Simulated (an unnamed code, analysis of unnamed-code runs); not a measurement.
# Migration in AlGaN2 (P3m1): H transfer from Al to N, charge 0, part 3 of 6

Aim: the barrier of one jump in AlGaN2 (P3m1) at charge 0: H transfer from Al to N. The model is a cell of 72 host atoms with 1 H put in; H is the atom that moves.

unnamed code; plane-wave PAW DFT, PBEsol; nudged elastic band between two relaxed defect structures.

So far: The starting structure; Relaxation of the start point, charge 0; Relaxation of the end point, charge 0.

## Step 4: Nudged elastic band, charge 0

5 movable images are laid between the ends on a pair-potential path, which keeps atoms from colliding in the first guess. Each image feels the true force across the path and a spring force along it. The highest image is set to climb to the top of the path.

This step: plane-wave PAW DFT, PBEsol; nudged elastic band between two relaxed defect structures.

Contents of q0_M1.neb/input.yaml:

```yaml
crystal:
  lattice:
    - [9.44005648, 0.0, 0.0]
    - [-4.72002824, 8.17532872, 0.0]
    - [0.0, 0.0, 10.19263602]
  atoms:
    - { symbol: Al, position: [-0.001822, -0.00257553, 0.49941435] }
    - { symbol: Ga, position: [0.21928693, 0.10705679, 0.24730178] }
    - { symbol: "N", position: [0.22039586, 0.1080962, 0.05540633] }
    - { symbol: "N", position: [-0.00214465, -0.0022311, 0.31312606] }
    - { symbol: Al, position: [-0.00186631, -0.00241472, 0.9984836] }
    - { symbol: Ga, position: [0.22029072, 0.10907029, 0.7473558] }
    - { symbol: "N", position: [0.22100406, 0.10930311, 0.5553322] }
    - { symbol: "N", position: [-0.00207057, -0.00233543, 0.81246461] }
    - { symbol: Al, position: [-0.00272196, 0.33040318, 0.49952973] }
    - { symbol: Ga, position: [0.21940147, 0.44179876, 0.24713086] }
    - { symbol: "N", position: [0.22043431, 0.44179239, 0.05552118] }
    - { symbol: "N", position: [-0.00212129, 0.33106242, 0.31315028] }
    - { symbol: Al, position: [-0.00224166, 0.33066021, 0.9994531] }
    - { symbol: Ga, position: [0.2195647, 0.441853, 0.74973977] }
    - { symbol: "N", position: [0.21691704, 0.43993417, 0.55875949] }
    - { symbol: "N", position: [-0.00284682, 0.33064055, 0.81370763] }
    - { symbol: Al, position: [-0.00178927, 0.66421162, 0.49936589] }
    - { symbol: Ga, position: [0.21942225, 0.77627544, 0.24733224] }
    - { symbol: "N", position: [0.22039572, 0.77544075, 0.0554182] }
    - { symbol: "N", position: [-0.0020044, 0.66443676, 0.31303481] }
    - { symbol: Al, position: [-0.001825, 0.6641056, 0.99849538] }
    - { symbol: Ga, position: [0.22030446, 0.77530485, 0.74734335] }
    - { symbol: "N", position: [0.22100789, 0.77458363, 0.55531127] }
    - { symbol: "N", position: [-0.00204233, 0.6643838, 0.81246523] }
    - { symbol: Al, position: [0.33142641, -0.00257634, 0.49935154] }
    - { symbol: Ga, position: [0.55334656, 0.10877059, 0.24822569] }
    - { symbol: "N", position: [0.55376364, 0.108407, 0.05618684] }
    - { symbol: "N", position: [0.33123616, -0.00229193, 0.31303276] }
    - { symbol: Al, position: [0.33161853, -0.00243468, 0.99849155] }
    - { symbol: Ga, position: [0.55358384, 0.10886128, 0.7479445] }
    - { symbol: "N", position: [0.55388461, 0.10844764, 0.55585605] }
    - { symbol: "N", position: [0.33122693, -0.00232892, 0.81245494] }
    - { symbol: Al, position: [0.33290399, 0.33371393, 0.49925144] }
    - { symbol: Ga, position: [0.55386761, 0.44172825, 0.24704539] }
    - { symbol: "N", position: [0.55410906, 0.4417487, 0.05547257] }
    - { symbol: "N", position: [0.33030241, 0.32917988, 0.31110167] }
    - { symbol: Al, position: [0.33134712, 0.33052524, 0.9993375] }
    - { symbol: Ga, position: [0.55372682, 0.44183669, 0.7496624] }
    - { symbol: "N", position: [0.55549984, 0.44000924, 0.55867382] }
    - { symbol: "N", position: [0.33110525, 0.33078018, 0.81350928] }
    - { symbol: Al, position: [0.33300845, 0.66268564, 0.49928268] }
    - { symbol: Ga, position: [0.55386535, 0.77625453, 0.24712714] }
    - { symbol: "N", position: [0.55406347, 0.77538138, 0.05553001] }
    - { symbol: "N", position: [0.33044912, 0.6652436, 0.31126306] }
    - { symbol: Al, position: [0.33137756, 0.6643521, 0.99936521] }
    - { symbol: Ga, position: [0.5537888, 0.77605325, 0.74976945] }
    - { symbol: "N", position: [0.55571008, 0.77872892, 0.55879126] }
    - { symbol: "N", position: [0.33115107, 0.66448554, 0.81354092] }
    - { symbol: Al, position: [0.66524603, -0.00165818, 0.49954472] }
    - { symbol: Ga, position: [0.88685051, 0.10880176, 0.248209] }
    - { symbol: "N", position: [0.8873813, 0.10843428, 0.05618872] }
    - { symbol: "N", position: [0.66459985, -0.00223423, 0.31316685] }
    - { symbol: Al, position: [0.66506228, -0.00202039, 0.99944985] }
    - { symbol: Ga, position: [0.88677011, 0.10884047, 0.74798215] }
    - { symbol: "N", position: [0.88719827, 0.10840926, 0.55585922] }
    - { symbol: "N", position: [0.66498209, -0.00151683, 0.81369815] }
    - { symbol: Al, position: [0.66519352, 0.3304177, 0.49955872] }
    - { symbol: Ga, position: [0.88687247, 0.44231506, 0.24821924] }
    - { symbol: "N", position: [0.88739379, 0.44205651, 0.05618428] }
    - { symbol: "N", position: [0.6646082, 0.33104865, 0.31316651] }
    - { symbol: Al, position: [0.66508292, 0.33063841, 0.99939585] }
    - { symbol: Ga, position: [0.88675994, 0.44202602, 0.74794801] }
[... 2 lines left out ...]
    - { symbol: Al, position: [0.6619115, 0.66271928, 0.49928541] }
    - { symbol: Ga, position: [0.88858424, 0.77633221, 0.24730242] }
[... 2 lines left out ...]
    - { symbol: Al, position: [0.66516037, 0.66433245, 0.99933831] }
    - { symbol: Ga, position: [0.88651399, 0.77528262, 0.74736496] }
[... 2 lines left out ...]
    - { symbol: H, position: [0.44272035, 0.55299503, 0.4188203] }
basis:
  ecutwfc: 420
  xc_grid: 2
hamiltonian:
  xc: pbesol
kpoints:
  mp_grid: { grid: [1, 1, 1], shift: [0.25, 0.25, 0.25] }
magnetization:
  spin_polarized: true
  initial_magnetization: 1
  spin_locking: { lock_magnetization: hard }
scf:
  occupations: { method: fixed }
  max_iter: 150
output:
  forces: true
neb:
  images: 5
  f_tol: 0.04
  climbing: true
  initial_path: idpp
  max_iterations: 45
  order_check: false
  final_atoms:
    - { symbol: Al, position: [-0.00161471, -0.00271679, 0.49893065] }
    - { symbol: Ga, position: [0.22003543, 0.10728295, 0.24699985] }
[... 2 lines left out ...]
    - { symbol: Al, position: [-0.00169657, -0.00283598, 0.99875282] }
    - { symbol: Ga, position: [0.22044056, 0.1096702, 0.748666] }
[... 2 lines left out ...]
    - { symbol: Al, position: [-0.01149618, 0.3258644, 0.49663948] }
    - { symbol: Ga, position: [0.2202879, 0.44233914, 0.23759333] }
[... 2 lines left out ...]
    - { symbol: Al, position: [-0.00508169, 0.32913035, 1.00047331] }
    - { symbol: Ga, position: [0.2204934, 0.44375441, 0.75757397] }
[... 2 lines left out ...]
    - { symbol: Al, position: [-0.00169628, 0.66433473, 0.49906522] }
    - { symbol: Ga, position: [0.21973215, 0.77666075, 0.24718699] }
[... 2 lines left out ...]
    - { symbol: Al, position: [-0.00172167, 0.66455031, 0.99879615] }
    - { symbol: Ga, position: [0.22033675, 0.77509262, 0.74859541] }
[... 2 lines left out ...]
    - { symbol: Al, position: [0.3320515, -0.00248008, 0.49924987] }
    - { symbol: Ga, position: [0.55368463, 0.10876286, 0.24751212] }
[... 2 lines left out ...]
    - { symbol: Al, position: [0.33184953, -0.0023845, 0.9979772] }
    - { symbol: Ga, position: [0.55375733, 0.10897373, 0.74828078] }
[... 2 lines left out ...]
    - { symbol: Al, position: [0.3368562, 0.32571999, 0.49680394] }
    - { symbol: Ga, position: [0.55535579, 0.44279849, 0.24704196] }
[... 2 lines left out ...]
    - { symbol: Al, position: [0.33365968, 0.32928422, 1.00033354] }
    - { symbol: Ga, position: [0.55309954, 0.44236922, 0.74855205] }
[... 2 lines left out ...]
    - { symbol: Al, position: [0.33642865, 0.67352165, 0.49679034] }
    - { symbol: Ga, position: [0.55535131, 0.77657869, 0.24728928] }
[... 2 lines left out ...]
    - { symbol: Al, position: [0.33390638, 0.66822639, 1.00093353] }
    - { symbol: Ga, position: [0.55333285, 0.77512873, 0.74837524] }
[... 2 lines left out ...]
    - { symbol: Al, position: [0.66495114, -0.00241672, 0.4992482] }
    - { symbol: Ga, position: [0.88611379, 0.10733283, 0.24707525] }
[... 2 lines left out ...]
    - { symbol: Al, position: [0.66520339, -0.00230634, 0.9978619] }
    - { symbol: Ga, position: [0.88764795, 0.10948929, 0.74848048] }
[... 2 lines left out ...]
    - { symbol: Al, position: [0.66498907, 0.33062046, 0.49915971] }
    - { symbol: Ga, position: [0.88586279, 0.44287596, 0.24699977] }
    - { symbol: "N", position: [0.8869582, 0.44276069, 0.05591379] }
    - { symbol: "N", position: [0.66456491, 0.33075087, 0.31330474] }
    - { symbol: Al, position: [0.66509618, 0.33088715, 0.9978956] }
    - { symbol: Ga, position: [0.8875397, 0.44228337, 0.74851904] }
    - { symbol: "N", position: [0.88682938, 0.44181127, 0.55577336] }
    - { symbol: "N", position: [0.66495013, 0.3315782, 0.81193156] }
    - { symbol: Al, position: [0.66535497, 0.6643093, 0.49898492] }
    - { symbol: Ga, position: [0.88717126, 0.77565521, 0.24775736] }
    - { symbol: "N", position: [0.88765883, 0.77526997, 0.05563573] }
    - { symbol: "N", position: [0.66508526, 0.66453331, 0.31325242] }
    - { symbol: Al, position: [0.66572045, 0.66463336, 0.99877019] }
    - { symbol: Ga, position: [0.8870704, 0.7756251, 0.74793741] }
    - { symbol: "N", position: [0.88754217, 0.7751799, 0.55579942] }
    - { symbol: "N", position: [0.66511055, 0.66472875, 0.81259127] }
    - { symbol: H, position: [0.22097242, 0.44003182, 0.41914627] }
```

Command:

```sh
$ dft run input.yaml --threads 4 --pin off --max-ram 14131MiB --backend cpu --events-out ev --progress --plain --runs-dir out
```

Numbers of over 12 decimals in the logs are rounded to 6 here.

What it wrote:

```text
[...]
Warning: neb: disabling space-group detection — the band's intermediate images generally break the endpoint symmetry, so the full k-mesh is solved, and no spatial operation symmetrises the density, except that a semilocal band can use its path's symmetry [...]
[...]
parallel-image band execution: 3 concurrent image workers
NEB image 0
Crystal: 73 atoms, lattice volume = 786.622 Å³
Basis set: ecut = 420 eV, 15335 PW (Γ), exchange–correlation on 128×128×144 points (8 copies of the dense FFT grid, shifted against one another)
Bands: 308, of which v1, the nominal top of the filled ones, is band 235 counted from 1 (234 counted from 0)
Symmetry: 1 space group operations
k-points: 1
[...]
Starting moments: Σ|m| = 1 μB on 73 of 73 sites
[...]
SCF iter   1: F=—  HF=-90563.644969 eV  |F-HF|=—  |Δ(HF+E_count)|=         —  Δρ=5.68e-2 (↑5.63e-2 ↓5.68e-2)  dr2=1.03e2  dr2_m=2.22e-1  M=1.000 μB ∫|m|=1.032 μB  β_m=0.30  ethr=3.10e-3  ⟨swp⟩=4.0  Hψ=1770  notcnv=0  defer=136
[...]
SCF iter  11: F=-90532.426933 eV  HF=-90532.426933 eV  |F-HF|=3.44e-8  |Δ(HF+E_count)|=   1.70e-9  Δρ=1.31e-6 (↑1.29e-6 ↓1.31e-6)  dr2=4.96e-8  dr2_m=2.57e-11  M=1.000 μB ∫|m|=1.059 μB  ethr=2.13e-11  ⟨swp⟩=4.0  Hψ=1672  notcnv=0
SCF 1 converged in 11 iterations: F = -90532.426933 eV  dr2 = 4.96e-8
[...]
NSCF: frozen V_eff on 1 k-points
NEB image 6
[...]
SCF iter   1: F=—  HF=-90563.548559 eV  |F-HF|=—  |Δ(HF+E_count)|=         —  Δρ=5.73e-2 (↑5.63e-2 ↓5.73e-2)  dr2=1.06e2  dr2_m=7.25e-2  M=1.000 μB ∫|m|=1.032 μB  β_m=0.30  ethr=3.10e-3  ⟨swp⟩=4.0  Hψ=1763  notcnv=0  defer=140
[...]
SCF iter  11: F=-90531.360165 eV  HF=-90531.360165 eV  |F-HF|=4.54e-9  |Δ(HF+E_count)|=   7.42e-8  Δρ=8.89e-7 (↑8.55e-7 ↓8.89e-7)  dr2=1.86e-8  dr2_m=6.31e-11  M=1.000 μB ∫|m|=1.096 μB  ethr=2.13e-11  ⟨swp⟩=4.0  Hψ=1702  notcnv=0
SCF 2 converged in 11 iterations: F = -90531.360165 eV  dr2 = 1.86e-8
[...]
NEB end point (image 0): max|allowed force component| = 1.604e-2 eV/Å (the criterion of neb.relax_end_points is 1.000e-2)
NEB end point (image 6): max|allowed force component| = 1.867e-2 eV/Å (the criterion of neb.relax_end_points is 1.000e-2)
NEB image 1
SCF iter   1: F=—  HF=-90563.476874 eV  |F-HF|=—  |Δ(HF+E_count)|=         —  Δρ=5.69e-2 (↑5.63e-2 ↓5.69e-2)  dr2=1.03e2  dr2_m=2.33e-1  M=1.000 μB ∫|m|=1.033 μB  β_m=0.30  ethr=3.10e-3  ⟨swp⟩=4.0  Hψ=1770  notcnv=0  defer=136
[...]
SCF iter  11: F=-90532.208788 eV  HF=-90532.208788 eV  |F-HF|=2.17e-8  |Δ(HF+E_count)|=   3.97e-8  Δρ=1.17e-6 (↑1.15e-6 ↓1.17e-6)  dr2=3.78e-8  dr2_m=4.79e-11  M=1.000 μB ∫|m|=1.057 μB  ethr=2.13e-11  ⟨swp⟩=3.5  Hψ=1563  notcnv=0
SCF 3 converged in 11 iterations: F = -90532.208788 eV  dr2 = 3.78e-8
NEB image 2
SCF iter   1: F=—  HF=-90563.093406 eV  |F-HF|=—  |Δ(HF+E_count)|=         —  Δρ=5.70e-2 (↑5.64e-2 ↓5.70e-2)  dr2=1.04e2  dr2_m=2.29e-1  M=1.000 μB ∫|m|=1.032 μB  β_m=0.30  ethr=3.10e-3  ⟨swp⟩=4.0  Hψ=1767  notcnv=0  defer=136
[...]
SCF iter  11: F=-90531.718157 eV  HF=-90531.718157 eV  |F-HF|=1.86e-8  |Δ(HF+E_count)|=   3.39e-8  Δρ=1.08e-6 (↑1.04e-6 ↓1.08e-6)  dr2=3.31e-8  dr2_m=4.84e-11  M=1.000 μB ∫|m|=1.055 μB  ethr=2.13e-11  ⟨swp⟩=3.5  Hψ=1563  notcnv=0
SCF 4 converged in 11 iterations: F = -90531.718157 eV  dr2 = 3.31e-8
NEB image 3
SCF iter   1: F=—  HF=-90562.717669 eV  |F-HF|=—  |Δ(HF+E_count)|=         —  Δρ=5.70e-2 (↑5.63e-2 ↓5.70e-2)  dr2=1.04e2  dr2_m=1.92e-1  M=1.000 μB ∫|m|=1.031 μB  β_m=0.30  ethr=3.10e-3  ⟨swp⟩=4.0  Hψ=1763  notcnv=0  defer=138
[...]
SCF iter  11: F=-90531.195079 eV  HF=-90531.195079 eV  |F-HF|=8.89e-9  |Δ(HF+E_count)|=   4.08e-8  Δρ=9.63e-7 (↑9.41e-7 ↓9.63e-7)  dr2=2.55e-8  dr2_m=4.24e-11  M=1.000 μB ∫|m|=1.062 μB  ethr=2.13e-11  ⟨swp⟩=3.5  Hψ=1563  notcnv=0
SCF 5 converged in 11 iterations: F = -90531.195079 eV  dr2 = 2.55e-8
NEB image 4
SCF iter   1: F=—  HF=-90562.626657 eV  |F-HF|=—  |Δ(HF+E_count)|=         —  Δρ=5.71e-2 (↑5.62e-2 ↓5.71e-2)  dr2=1.04e2  dr2_m=1.07e-1  M=1.000 μB ∫|m|=1.020 μB  β_m=0.30  ethr=3.10e-3  ⟨swp⟩=4.0  Hψ=1762  notcnv=0  defer=140
[...]
SCF iter  11: F=-90530.899820 eV  HF=-90530.899820 eV  |F-HF|=7.00e-9  |Δ(HF+E_count)|=   1.59e-7  Δρ=1.11e-6 (↑1.11e-6 ↓1.09e-6)  dr2=2.64e-8  dr2_m=1.05e-10  M=1.000 μB ∫|m|=1.084 μB  ethr=2.13e-11  ⟨swp⟩=2.0  Hψ=1915  notcnv=0
SCF 6 converged in 11 iterations: F = -90530.899820 eV  dr2 = 2.64e-8
NEB image 5
SCF iter   1: F=—  HF=-90563.021449 eV  |F-HF|=—  |Δ(HF+E_count)|=         —  Δρ=5.71e-2 (↑5.61e-2 ↓5.71e-2)  dr2=1.05e2  dr2_m=5.23e-2  M=1.000 μB ∫|m|=1.024 μB  β_m=0.30  ethr=3.10e-3  ⟨swp⟩=4.0  Hψ=1762  notcnv=0  defer=140
[...]
SCF iter  11: F=-90531.049059 eV  HF=-90531.049059 eV  |F-HF|=4.45e-9  |Δ(HF+E_count)|=   1.27e-7  Δρ=8.25e-7 (↑8.19e-7 ↓8.25e-7)  dr2=1.53e-8  dr2_m=6.08e-11  M=1.000 μB ∫|m|=1.099 μB  ethr=2.13e-11  ⟨swp⟩=2.0  Hψ=1788  notcnv=0
SCF 7 converged in 11 iterations: F = -90531.049059 eV  dr2 = 1.53e-8
[...]
[... 1 atom left out ...]
  atom  12  N     -0.00408395    -0.00347442    -0.00280708
  [... 2 atoms left out ...]
  atom  15  N     -0.00602023     0.00747383     0.02734873
  [... 17 atoms left out ...]
  atom  33  Al     0.00278963     0.00307060    -0.00660080
  [... 2 atoms left out ...]
  atom  36  N      0.00479307    -0.00027476    -0.00096754
  [... 4 atoms left out ...]
  atom  41  Al     0.00386421    -0.00653339    -0.00497987
  [... 2 atoms left out ...]
  atom  44  N      0.00333590     0.00470115     0.00155639
  [... 28 atoms left out ...]
  atom  73  H     -0.01519045    -0.00716260    -0.01471928
  max |Σ_I F_I| component: 6.33e-5 eV/Å
--- Band table (eV) ---
[...]
this run last wrote the band of iteration 7 to <dir>
--- NEB band (7 images, 7 band iterations, 291 SCF iterations, 39 more in tests of the images' electronic states and relaxations of end points) ---
  forward barrier  = 1.239336 eV
  backward barrier = 0.172568 eV
  climbing image's point = of an order that was not read
  energies are F+E_penalty+E_count in eV, relative to image 0
  image     s (Å)  Δ vs image 0  max|band force component| (eV/Å)     M (μB)  M_abs (μB)
      0    0.0000      0.000000                                 —    +1.0000      1.0612
      1    0.3131      0.099543                          1.636e-3    +1.0000      1.0598
      2    0.6263      0.355036                          4.638e-3    +1.0000      1.0588
      3    0.9393      0.684327                          6.594e-3    +1.0000      1.0616
      4    1.2522      0.988488                          1.307e-2    +1.0000      1.0637
  *   5    1.5650      1.239336                          2.361e-2    +1.0000      1.0805
      6    2.0381      1.066768                                 —    +1.0000      1.0762
  climbing-image geometry (image 5):
  cell:  # Å, volume = 786.6224 Å³
    - [9.44005648, 0.0, 0.0]
    - [-4.72002824, 8.17532872, 0.0]
    - [0.0, 0.0, 10.19263602]
  atoms:
    - { symbol: Al, position: [-0.001742, -0.002915, 0.498359] }
    - { symbol: Ga, position: [0.219919, 0.105956, 0.245197] }
    - { symbol: N, position: [0.219613, 0.106893, 0.053608] }
    - { symbol: N, position: [-0.001485, -0.002553, 0.312532] }
    - { symbol: Al, position: [-0.002595, -0.003258, 0.998195] }
    - { symbol: Ga, position: [0.219570, 0.108793, 0.748368] }
    - { symbol: N, position: [0.220345, 0.106990, 0.555971] }
    - { symbol: N, position: [-0.002890, -0.003040, 0.812057] }
    - { symbol: Al, position: [-0.005353, 0.329061, 0.498423] }
    - { symbol: Ga, position: [0.222607, 0.443525, 0.245950] }
    - { symbol: N, position: [0.220827, 0.441834, 0.055048] }
    - { symbol: N, position: [-0.001844, 0.331361, 0.311786] }
    - { symbol: Al, position: [-0.003806, 0.329815, 1.001753] }
    - { symbol: Ga, position: [0.215809, 0.440182, 0.753827] }
    - { symbol: N, position: [0.223718, 0.443386, 0.547001] }
    - { symbol: N, position: [-0.008214, 0.327815, 0.817272] }
    - { symbol: Al, position: [-0.001834, 0.664515, 0.498434] }
    - { symbol: Ga, position: [0.219762, 0.777959, 0.245233] }
    - { symbol: N, position: [0.219545, 0.775452, 0.053726] }
    - { symbol: N, position: [-0.001636, 0.665227, 0.312565] }
    - { symbol: Al, position: [-0.002625, 0.664065, 0.998221] }
    - { symbol: Ga, position: [0.219474, 0.774742, 0.748338] }
    - { symbol: N, position: [0.220282, 0.776104, 0.555927] }
    - { symbol: N, position: [-0.002966, 0.664082, 0.812096] }
    - { symbol: Al, position: [0.332021, -0.002355, 0.498468] }
    - { symbol: Ga, position: [0.553996, 0.108961, 0.247399] }
    - { symbol: N, position: [0.553845, 0.108354, 0.055117] }
    - { symbol: N, position: [0.332087, -0.002076, 0.312828] }
    - { symbol: Al, position: [0.331721, -0.002494, 0.997232] }
    - { symbol: Ga, position: [0.553542, 0.108766, 0.747407] }
    - { symbol: N, position: [0.554464, 0.108660, 0.555102] }
    - { symbol: N, position: [0.331165, -0.002410, 0.811408] }
    - { symbol: Al, position: [0.336663, 0.324930, 0.497045] }
    - { symbol: Ga, position: [0.555173, 0.441725, 0.246239] }
    - { symbol: N, position: [0.554674, 0.442113, 0.054672] }
    - { symbol: N, position: [0.333425, 0.326202, 0.309227] }
    - { symbol: Al, position: [0.331936, 0.330025, 0.999494] }
    - { symbol: Ga, position: [0.552825, 0.441901, 0.748097] }
    - { symbol: N, position: [0.555273, 0.441683, 0.555553] }
    - { symbol: N, position: [0.331424, 0.330350, 0.813622] }
    - { symbol: Al, position: [0.336788, 0.675286, 0.496892] }
    - { symbol: Ga, position: [0.555437, 0.777664, 0.246257] }
    - { symbol: N, position: [0.554712, 0.775535, 0.054734] }
    - { symbol: N, position: [0.333547, 0.671419, 0.309036] }
    - { symbol: Al, position: [0.331977, 0.665329, 0.999600] }
    - { symbol: Ga, position: [0.552815, 0.774875, 0.748041] }
    - { symbol: N, position: [0.555294, 0.776649, 0.555451] }
    - { symbol: N, position: [0.331650, 0.665462, 0.813869] }
    - { symbol: Al, position: [0.666238, -0.001350, 0.498535] }
    - { symbol: Ga, position: [0.887806, 0.108946, 0.247717] }
[...]
- { symbol: Al, position: [0.665060, -0.002226, 0.998117] }
    - { symbol: Ga, position: [0.886527, 0.108679, 0.748134] }
[...]
- { symbol: Al, position: [0.666124, 0.330971, 0.498509] }
    - { symbol: Ga, position: [0.887562, 0.443016, 0.247733] }
    - { symbol: N, position: [0.886877, 0.442523, 0.056252] }
    - { symbol: N, position: [0.665909, 0.331244, 0.312725] }
    - { symbol: Al, position: [0.665046, 0.330674, 0.998196] }
    - { symbol: Ga, position: [0.886489, 0.441770, 0.748157] }
    - { symbol: N, position: [0.887877, 0.442200, 0.555650] }
    - { symbol: N, position: [0.663990, 0.330850, 0.812071] }
    - { symbol: Al, position: [0.664421, 0.663944, 0.497899] }
    - { symbol: Ga, position: [0.886357, 0.775308, 0.247340] }
    - { symbol: N, position: [0.886757, 0.774864, 0.055185] }
    - { symbol: N, position: [0.663967, 0.663975, 0.311958] }
    - { symbol: Al, position: [0.664894, 0.664162, 0.998154] }
    - { symbol: Ga, position: [0.886165, 0.775069, 0.747035] }
    - { symbol: N, position: [0.886768, 0.774842, 0.554964] }
    - { symbol: N, position: [0.664258, 0.664168, 0.811979] }
    - { symbol: H, position: [0.263283, 0.462987, 0.427895] }
[key lines of the parts left out:]
SCF converged after 7 iterations
Magnetization: 1.0000 μB (235.0000 up, 234.0000 down)
Free energy (F): -90531.187597 eV
Fermi energy:    11.840189 (↑ 11.840189, ↓ 8.181388) eV
```

The job ended after 21 min (4 threads of Arm Neoverse V2, shared host; peak memory 6.6 GiB).

In the SCF lines HF is the Harris–Foulkes energy and dr2 the Hartree energy of the density residual, in eV; the loop may stop once dr2 is under the threshold and the program's other checks hold. Hψ counts applications of the Hamiltonian.

The path, image by image:

```tsv
image	path (Å)	energy (eV)	H73: x, y, z (Å)
0	0.000	0.0000	1.569, 4.521, 4.269
1	0.313	0.0995	1.305, 4.371, 4.237
2	0.626	0.3550	1.037, 4.215, 4.236
3	0.939	0.6843	0.770, 4.060, 4.255
4	1.252	0.9885	0.505, 3.906, 4.284
5	1.565	1.2393	0.300, 3.785, 4.361
6	2.038	1.0668	0.009, 3.597, 4.272
```

This step gave:

- free energy: -90531.1876 eV
- total moment: 1 μB
- integral of the absolute spin density: 1.081 μB
- spin contamination: 0.001605
- barrier forward: 1.239 eV
- barrier backward: 0.1726 eV
- end less start: 1.067 eV
- hop length: 1.813 Å

Track of the atom that was set to move:

```tsv
image	x (Å)	y (Å)	z (Å)	nearest neighbour	distance (Å)
0	1.569	4.521	4.269	Al	1.971
1	1.305	4.371	4.237	Al	1.88
2	1.037	4.215	4.236	Al	1.814
3	0.77	4.06	4.255	N	1.773
4	0.505	3.906	4.284	N	1.574
5	0.3	3.785	4.361	N	1.256
6	0.009	3.597	4.272	N	1.057
```

The band met its tolerance of 0.04 eV/Å after 7 iterations, with image 5 on top (the start counts as 0). H73, which moves farthest between the ends, has 3 Al at 1.97 Å and 3 N at 2.13 Å nearest at the start and 1 N at 1.26 Å at the top.

(Part 3 of 6 ends here.)

[Logs are printed without paths, hosts, clocks, repeated set-up lines and the standing remarks that a program may print on its own settings, such as how far it seeks lower states.]

[Hosts, paths, dates, database ids (printed as entryN), source tags and the programs' standing remarks are cut or masked in the printed files.]
